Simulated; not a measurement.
# CeB2C2: parallel and opposed starts

Wanted: the moments of CeB2C2 and the energy of each order that was tried.

Method: PBE with U = 6 eV on Ce f; plane-wave spin-polarised DFT, collinear, default PAW files, self-consistent single point.

The experiments to compare with:

For CeB2C2, tetragonal (arc-melted polycrystal, 11B enriched, 4.7 K), “Neutron scattering study of magnetic ordering and excitations in the ternary rare-earth diborocarbide Ce11B2C2” (2007, arxiv:0710.1698) gives, by neutron powder diffraction, magnetic Rietveld: moment (maximum ordered Ce moment of the sinusoidal modulation) 1.5 ± 0.2 μB [Maximum of a sinusoidal modulation, not a uniform site moment; at 4.7 K, not saturated …].

Report form: the programs' logs are mostly left out.

In doubt: a part-filled 4f shell, where there is one, can sit in one of many states, so energies may not be the lowest and differences between runs may mislead.

### 1. Starting point

The structure is tetragonal, space group P4/mbm (No. 127). Conventional cell: a = 5.396 Å, b = 5.396 Å, c = 3.844 Å, α = 90.00°, β = 90.00°, γ = 90.00°. Nearest to Ce lie 8 C at 2.79 Å and 8 B at 2.84 Å. Nearest to B lie 3 C at 1.53 to 1.62 Å and 1 B at 2.12 Å and 4 Ce at 2.84 Å. Nearest to C lie 3 B at 1.53 to 1.62 Å and 1 C at 2.44 Å and 4 Ce at 2.79 Å. Farther neighbours are not listed.

Structure file:

```cif
data_structure
_symmetry_space_group_name_H-M 'P4/mbm'
_symmetry_Int_Tables_number 127
_cell_length_a 5.3958
_cell_length_b 5.3958
_cell_length_c 3.8442
_cell_angle_alpha 90.000
_cell_angle_beta 90.000
_cell_angle_gamma 90.000
_cell_volume 111.92
loop_
_atom_site_label
_atom_site_type_symbol
_atom_site_symmetry_multiplicity
_atom_site_Wyckoff_symbol
_atom_site_fract_x
_atom_site_fract_y
_atom_site_fract_z
_atom_site_occupancy
Ce1 Ce 2 a 0.00000 0.00000 0.00000 1
B1 B 4 h 0.36100 0.86100 0.50000 1
C1 C 4 h 0.16000 0.66000 0.50000 1
```

### 2. Run 1 (ferro ++)

A self-consistent run from these starting moments shows which magnetic state they lead to.

All moments start parallel, the simplest order.

Contents of input.yaml:

```yaml
crystal:
  lattice:
    - [5.3958, 0.0, 0.0]
    - [0.0, 5.3958, 0.0]
    - [0.0, 0.0, 3.8442]
  atoms:
    - { symbol: Ce, position: [0.0, 0.0, 0.0], spin: 1.0 }
    - { symbol: Ce, position: [0.5, 0.5, 0.0], spin: 1.0 }
    - { symbol: B, position: [0.361, 0.861, 0.5] }
    - { symbol: B, position: [0.139, 0.361, 0.5] }
    - { symbol: B, position: [0.639, 0.139, 0.5] }
    - { symbol: B, position: [0.861, 0.639, 0.5] }
    - { symbol: C, position: [0.16, 0.66, 0.5] }
    - { symbol: C, position: [0.34, 0.16, 0.5] }
    - { symbol: C, position: [0.84, 0.34, 0.5] }
    - { symbol: C, position: [0.66, 0.84, 0.5] }
magnetization:
  spin_polarized: true
kpoints:
  mp_grid: { grid: [6, 6, 10] }
hamiltonian:
  xc: pbe
  hubbard: { sites: [{ species: Ce, l: f, u_eff: 6.0 }] }
scf:
  occupations: { method: fermi_dirac, width: 0.1 }
checkpoint:
  write: ground.run
  compress: false
  write_wavefunctions: false
  write_every: 100000
```

Started as:

```sh
$ dft run input.yaml --threads 4 --pin off --max-ram 15360MiB --backend cpu --events-out ev --progress --plain --runs-dir out
```

Wall time 65 s (4 threads of Arm Neoverse V1, shared host); peak memory 1.3 GiB.

Site moment by atom:

```csv
atom,site moment (μB)
Ce1,0.973
Ce2,0.973
B3,0.000
B4,0.000
B5,0.000
B6,0.000
C7,-0.003
C8,-0.004
C9,-0.003
C10,-0.004
```

The run ends ferromagnetic, with moments up to 0.973 μB.

### 3. Run 2 (antiferro +−)

Now an order with opposed moments, at the same cutoff and smearing.

To compare like with like, the orbital state of the lowest run so far is carried over.

Contents of input.yaml:

```yaml
crystal:
  lattice:
    - [5.3958, 0.0, 0.0]
    - [0.0, 5.3958, 0.0]
    - [0.0, 0.0, 3.8442]
  atoms:
    - { symbol: Ce, position: [0.0, 0.0, 0.0], spin: 1.0 }
    - { symbol: Ce, position: [0.5, 0.5, 0.0], spin: -1.0 }
    - { symbol: B, position: [0.361, 0.861, 0.5] }
    - { symbol: B, position: [0.139, 0.361, 0.5] }
    - { symbol: B, position: [0.639, 0.139, 0.5] }
    - { symbol: B, position: [0.861, 0.639, 0.5] }
    - { symbol: C, position: [0.16, 0.66, 0.5] }
    - { symbol: C, position: [0.34, 0.16, 0.5] }
    - { symbol: C, position: [0.84, 0.34, 0.5] }
    - { symbol: C, position: [0.66, 0.84, 0.5] }
magnetization:
  spin_polarized: true
kpoints:
  mp_grid: { grid: [6, 6, 10] }
hamiltonian:
  xc: pbe
  hubbard:
    occupation_matrices:
      a0_more:
        matrix:
          - [0.5624, 0.0063, -0.0817, 0.0274, -0.0145, 0.1566, 0.4529]
          - [0.0063, 0.0062, -0.001, 0.0005, 0.0003, 0.0018, 0.0059]
          - [-0.0817, -0.001, 0.0181, -0.0037, 0.002, -0.0223, -0.0666]
          - [0.0274, 0.0005, -0.0037, 0.0169, 0.0026, 0.0077, 0.0224]
          - [-0.0145, 0.0003, 0.002, 0.0026, 0.0192, -0.0041, -0.0119]
          - [0.1566, 0.0018, -0.0223, 0.0077, -0.0041, 0.0487, 0.1278]
          - [0.4529, 0.0059, -0.0666, 0.0224, -0.0119, 0.1278, 0.3739]
      a0_less:
        matrix:
          - [0.0045, 0.0, 0.0, 0.0, 0.0, -0.0001, -0.0003]
          - [0.0, 0.0055, 0.0, 0.0, 0.0, 0.0, 0.0006]
          - [0.0, 0.0, 0.0056, -0.0001, 0.0, 0.0007, 0.0001]
          - [0.0, 0.0, -0.0001, 0.0137, 0.003, 0.0, -0.0001]
          - [0.0, 0.0, 0.0, 0.003, 0.0168, 0.0, 0.0]
          - [-0.0001, 0.0, 0.0007, 0.0, 0.0, 0.004, -0.0001]
          - [-0.0003, 0.0006, 0.0001, -0.0001, 0.0, -0.0001, 0.0039]
      a1_more:
        matrix:
          - [0.5624, -0.0817, 0.0063, -0.0274, -0.0145, -0.4529, -0.1566]
          - [-0.0817, 0.0181, -0.001, 0.0037, 0.002, 0.0666, 0.0223]
          - [0.0063, -0.001, 0.0062, -0.0005, 0.0003, -0.0059, -0.0018]
          - [-0.0274, 0.0037, -0.0005, 0.0169, -0.0026, 0.0224, 0.0077]
          - [-0.0145, 0.002, 0.0003, -0.0026, 0.0192, 0.0119, 0.0041]
          - [-0.4529, 0.0666, -0.0059, 0.0224, 0.0119, 0.3739, 0.1278]
          - [-0.1566, 0.0223, -0.0018, 0.0077, 0.0041, 0.1278, 0.0487]
      a1_less:
        matrix:
          - [0.0045, 0.0, 0.0, 0.0, 0.0, 0.0003, 0.0001]
          - [0.0, 0.0056, 0.0, 0.0001, 0.0, -0.0001, -0.0007]
          - [0.0, 0.0, 0.0055, 0.0, 0.0, -0.0006, 0.0]
          - [0.0, 0.0001, 0.0, 0.0137, -0.003, -0.0001, 0.0]
          - [0.0, 0.0, 0.0, -0.003, 0.0168, 0.0, 0.0]
          - [0.0003, -0.0001, -0.0006, -0.0001, 0.0, 0.0039, -0.0001]
          - [0.0001, -0.0007, 0.0, 0.0, 0.0, -0.0001, 0.004]
    sites:
      - { site: 0, l: f, u_eff: 6.0, starting_ns: [{ spin: up, occupation_matrix: a0_more }, { spin: down, occupation_matrix: a0_less }] }
      - { site: 1, l: f, u_eff: 6.0, starting_ns: [{ spin: up, occupation_matrix: a1_less }, { spin: down, occupation_matrix: a1_more }] }
scf:
  occupations: { method: fermi_dirac, width: 0.1 }
  lower_state_search: "off"
checkpoint:
  write: ground.run
  compress: false
  write_wavefunctions: false
  write_every: 100000
```

Run time: 83 s. Hardware: 4 threads; peak memory 1.9 GiB.

Site moment by atom:

```csv
atom,site moment (μB)
Ce1,0.975
Ce2,-0.975
B3,0.000
B4,0.000
B5,0.000
B6,0.000
C7,0.000
C8,0.000
C9,0.000
C10,0.000
```

The run ends antiferromagnetic, with moments up to 0.975 μB, 0.131 meV an atom below the first run in free energy.

### 4. Start 3: antiferro q=(0,1/2,0) +−+−

Wavevectors q are in fractions of the reciprocal vectors of the first cell as typed.

The shells start from the occupation matrices of the lowest run so far, in the hope that the orders share one orbital state.

The cell is doubled to 20 atoms to hold this order.

Contents of input.yaml:

```yaml
crystal:
  lattice:
    - [5.3958, 0.0, 0.0]
    - [0.0, 10.7916, 0.0]
    - [0.0, 0.0, 3.8442]
  atoms:
    - { symbol: Ce, position: [0.0, 0.0, 0.0], spin: 1.0 }
    - { symbol: Ce, position: [0.0, 0.5, 0.0], spin: -1.0 }
    - { symbol: Ce, position: [0.5, 0.25, 0.0], spin: 1.0 }
    - { symbol: Ce, position: [0.5, 0.75, 0.0], spin: -1.0 }
    - { symbol: B, position: [0.361, 0.4305, 0.5] }
    - { symbol: B, position: [0.361, 0.9305, 0.5] }
    - { symbol: B, position: [0.139, 0.1805, 0.5] }
    - { symbol: B, position: [0.139, 0.6805, 0.5] }
    - { symbol: B, position: [0.639, 0.0695, 0.5] }
    - { symbol: B, position: [0.639, 0.5695, 0.5] }
    - { symbol: B, position: [0.861, 0.3195, 0.5] }
    - { symbol: B, position: [0.861, 0.8195, 0.5] }
    - { symbol: C, position: [0.16, 0.33, 0.5] }
    - { symbol: C, position: [0.16, 0.83, 0.5] }
    - { symbol: C, position: [0.34, 0.08, 0.5] }
    - { symbol: C, position: [0.34, 0.58, 0.5] }
    - { symbol: C, position: [0.84, 0.17, 0.5] }
    - { symbol: C, position: [0.84, 0.67, 0.5] }
    - { symbol: C, position: [0.66, 0.42, 0.5] }
    - { symbol: C, position: [0.66, 0.92, 0.5] }
magnetization:
  spin_polarized: true
kpoints:
  mp_grid: { grid: [6, 3, 10] }
hamiltonian:
  xc: pbe
  hubbard:
    occupation_matrices:
      a0_more:
        matrix:
          - [0.5615, 0.0063, -0.0817, 0.0272, -0.0144, 0.1565, 0.4532]
          - [0.0063, 0.0061, -0.0009, 0.0005, 0.0003, 0.0017, 0.0059]
          - [-0.0817, -0.0009, 0.018, -0.0037, 0.002, -0.0223, -0.0666]
          - [0.0272, 0.0005, -0.0037, 0.017, 0.0025, 0.0077, 0.0223]
          - [-0.0144, 0.0003, 0.002, 0.0025, 0.0193, -0.0041, -0.0118]
          - [0.1565, 0.0017, -0.0223, 0.0077, -0.0041, 0.0485, 0.1279]
          - [0.4532, 0.0059, -0.0666, 0.0223, -0.0118, 0.1279, 0.3747]
      a0_less:
        matrix:
          - [0.0045, 0.0, 0.0, 0.0, 0.0, -0.0001, -0.0003]
          - [0.0, 0.0056, 0.0, 0.0, 0.0, 0.0, 0.0006]
          - [0.0, 0.0, 0.0057, 0.0, 0.0, 0.0007, 0.0]
          - [0.0, 0.0, 0.0, 0.0135, 0.003, 0.0, -0.0001]
          - [0.0, 0.0, 0.0, 0.003, 0.0167, 0.0, -0.0001]
          - [-0.0001, 0.0, 0.0007, 0.0, 0.0, 0.0042, 0.0]
          - [-0.0003, 0.0006, 0.0, -0.0001, -0.0001, 0.0, 0.004]
      a1_more:
        matrix:
          - [0.5615, -0.0817, 0.0063, -0.0272, -0.0144, -0.4532, -0.1565]
          - [-0.0817, 0.018, -0.0009, 0.0037, 0.002, 0.0666, 0.0223]
          - [0.0063, -0.0009, 0.0061, -0.0005, 0.0003, -0.0059, -0.0017]
          - [-0.0272, 0.0037, -0.0005, 0.017, -0.0025, 0.0223, 0.0077]
          - [-0.0144, 0.002, 0.0003, -0.0025, 0.0193, 0.0118, 0.0041]
          - [-0.4532, 0.0666, -0.0059, 0.0223, 0.0118, 0.3747, 0.1279]
          - [-0.1565, 0.0223, -0.0017, 0.0077, 0.0041, 0.1279, 0.0485]
      a1_less:
        matrix:
          - [0.0045, 0.0, 0.0, 0.0, 0.0, 0.0003, 0.0001]
          - [0.0, 0.0057, 0.0, 0.0, 0.0, 0.0, -0.0007]
          - [0.0, 0.0, 0.0056, 0.0, 0.0, -0.0006, 0.0]
          - [0.0, 0.0, 0.0, 0.0135, -0.003, -0.0001, 0.0]
          - [0.0, 0.0, 0.0, -0.003, 0.0167, 0.0001, 0.0]
          - [0.0003, 0.0, -0.0006, -0.0001, 0.0001, 0.004, 0.0]
          - [0.0001, -0.0007, 0.0, 0.0, 0.0, 0.0, 0.0042]
    sites:
      - { site: 0, l: f, u_eff: 6.0, starting_ns: [{ spin: up, occupation_matrix: a0_more }, { spin: down, occupation_matrix: a0_less }] }
      - { site: 1, l: f, u_eff: 6.0, starting_ns: [{ spin: up, occupation_matrix: a0_less }, { spin: down, occupation_matrix: a0_more }] }
      - { site: 2, l: f, u_eff: 6.0, starting_ns: [{ spin: up, occupation_matrix: a1_more }, { spin: down, occupation_matrix: a1_less }] }
      - { site: 3, l: f, u_eff: 6.0, starting_ns: [{ spin: up, occupation_matrix: a1_less }, { spin: down, occupation_matrix: a1_more }] }
scf:
  occupations: { method: fermi_dirac, width: 0.1 }
  lower_state_search: "off"
checkpoint:
  write: ground.run
  compress: false
  write_wavefunctions: false
  write_every: 100000
```

Elapsed: 5.8 min, on 4 threads; peak memory 3.5 GiB.

Site moment by atom:

```csv
atom,site moment (μB)
Ce1,0.974
Ce2,-0.974
Ce3,0.975
Ce4,-0.975
B5,-0.001
B6,0.001
B7,0.000
B8,0.000
B9,-0.001
B10,0.001
B11,0.001
B12,-0.001
C13,0.001
C14,-0.001
C15,-0.005
C16,0.005
C17,-0.004
C18,0.004
C19,-0.001
C20,0.001
```

The run ends antiferromagnetic, with moments up to 0.975 μB, 0.0962 meV an atom below the first run in free energy.

### 5. Run 4 (antiferro q=(1/2,1/2,1/2) +−+−)

To compare like with like, the orbital state of the lowest run so far is carried over.

This order needs a doubled cell of 20 atoms.

This run holds the same structure in another cell (a 5.396 → 10.792 Å, b 10.792 → 7.631 Å, c 3.844 → 6.625 Å, α 90.0 → 54.8°, β 90.0 → 35.5°, γ 90.0 → 45.0°).

input.yaml, the sections that differ from step 4:

```yaml
crystal:
  lattice:
    - [10.7916, 0.0, 0.0]
    - [5.3958, 5.3958, 0.0]
    - [5.3958, 0.0, 3.8442]
  atoms:
    - { symbol: Ce, position: [0.0, 0.0, 0.0], spin: 1.0 }
    - { symbol: Ce, position: [0.5, 0.0, 0.0], spin: -1.0 }
    - { symbol: Ce, position: [0.0, 0.5, 0.0], spin: 1.0 }
    - { symbol: Ce, position: [0.5, 0.5, 0.0], spin: -1.0 }
    - { symbol: B, position: [0.5, 0.861, 0.5] }
    - { symbol: B, position: [0.0, 0.861, 0.5] }
    - { symbol: B, position: [0.639, 0.361, 0.5] }
    - { symbol: B, position: [0.139, 0.361, 0.5] }
    - { symbol: B, position: [0.0, 0.139, 0.5] }
    - { symbol: B, position: [0.5, 0.139, 0.5] }
    - { symbol: B, position: [0.861, 0.639, 0.5] }
    - { symbol: B, position: [0.361, 0.639, 0.5] }
    - { symbol: C, position: [0.5, 0.66, 0.5] }
    - { symbol: C, position: [0.0, 0.66, 0.5] }
    - { symbol: C, position: [0.84, 0.16, 0.5] }
    - { symbol: C, position: [0.34, 0.16, 0.5] }
    - { symbol: C, position: [0.0, 0.34, 0.5] }
    - { symbol: C, position: [0.5, 0.34, 0.5] }
    - { symbol: C, position: [0.66, 0.84, 0.5] }
    - { symbol: C, position: [0.16, 0.84, 0.5] }
kpoints:
  mp_grid: { grid: [6, 6, 12] }
# magnetization, hamiltonian, scf, checkpoint: as in step 4
```

Wall time 5.9 min (4 threads); peak memory 4.7 GiB; 24 min of CPU time.

The run ends antiferromagnetic, with moments up to 0.967 μB, 0.451 meV an atom above the first run in free energy.

### 6. Start 5: antiferro q=(0,1/2,1/2) +−+−

To compare like with like, the orbital state of the lowest run so far is carried over.

The cell is doubled to 20 atoms to hold this order.

This run holds the same structure in another cell (a 10.792 → 5.396 Å, b 7.631 → 10.792 Å, α 54.8 → 35.5°, β 35.5 → 90.0°, γ 45.0 → 90.0°).

input.yaml, the sections that differ from step 5:

```yaml
crystal:
  lattice:
    - [5.3958, 0.0, 0.0]
    - [0.0, 10.7916, 0.0]
    - [0.0, 5.3958, 3.8442]
  atoms:
    - { symbol: Ce, position: [0.0, 0.0, 0.0], spin: 1.0 }
    - { symbol: Ce, position: [0.0, 0.5, 0.0], spin: -1.0 }
    - { symbol: Ce, position: [0.5, 0.25, 0.0], spin: 1.0 }
    - { symbol: Ce, position: [0.5, 0.75, 0.0], spin: -1.0 }
    - { symbol: B, position: [0.361, 0.1805, 0.5] }
    - { symbol: B, position: [0.361, 0.6805, 0.5] }
    - { symbol: B, position: [0.139, 0.9305, 0.5] }
    - { symbol: B, position: [0.139, 0.4305, 0.5] }
    - { symbol: B, position: [0.639, 0.8195, 0.5] }
    - { symbol: B, position: [0.639, 0.3195, 0.5] }
    - { symbol: B, position: [0.861, 0.0695, 0.5] }
    - { symbol: B, position: [0.861, 0.5695, 0.5] }
    - { symbol: C, position: [0.16, 0.08, 0.5] }
    - { symbol: C, position: [0.16, 0.58, 0.5] }
    - { symbol: C, position: [0.34, 0.83, 0.5] }
    - { symbol: C, position: [0.34, 0.33, 0.5] }
    - { symbol: C, position: [0.84, 0.92, 0.5] }
    - { symbol: C, position: [0.84, 0.42, 0.5] }
    - { symbol: C, position: [0.66, 0.17, 0.5] }
    - { symbol: C, position: [0.66, 0.67, 0.5] }
# magnetization, kpoints, hamiltonian, scf, checkpoint: as in step 5
```

The job ended after 12 min (4 threads; peak memory 7.3 GiB).

The run was cut off at the time limit after its SCF loop had closed; no result of it is taken.

(Part 1 of 2 ends here.)

[Logs and program files are shortened in this print: banners, set-up blocks, solver, clock and traceback lines can be left out without a mark of their own.]

[Logs are printed without paths, hosts, clocks, repeated set-up lines and the standing remarks that a program may print on its own settings, such as how far it seeks lower states.]

[Hosts, paths, dates, database ids (printed as entryN), source tags and the programs' standing remarks are cut or masked in the printed files.]

[Where a cell is said to come from a database of computed structures, the database is the Materials Project.]
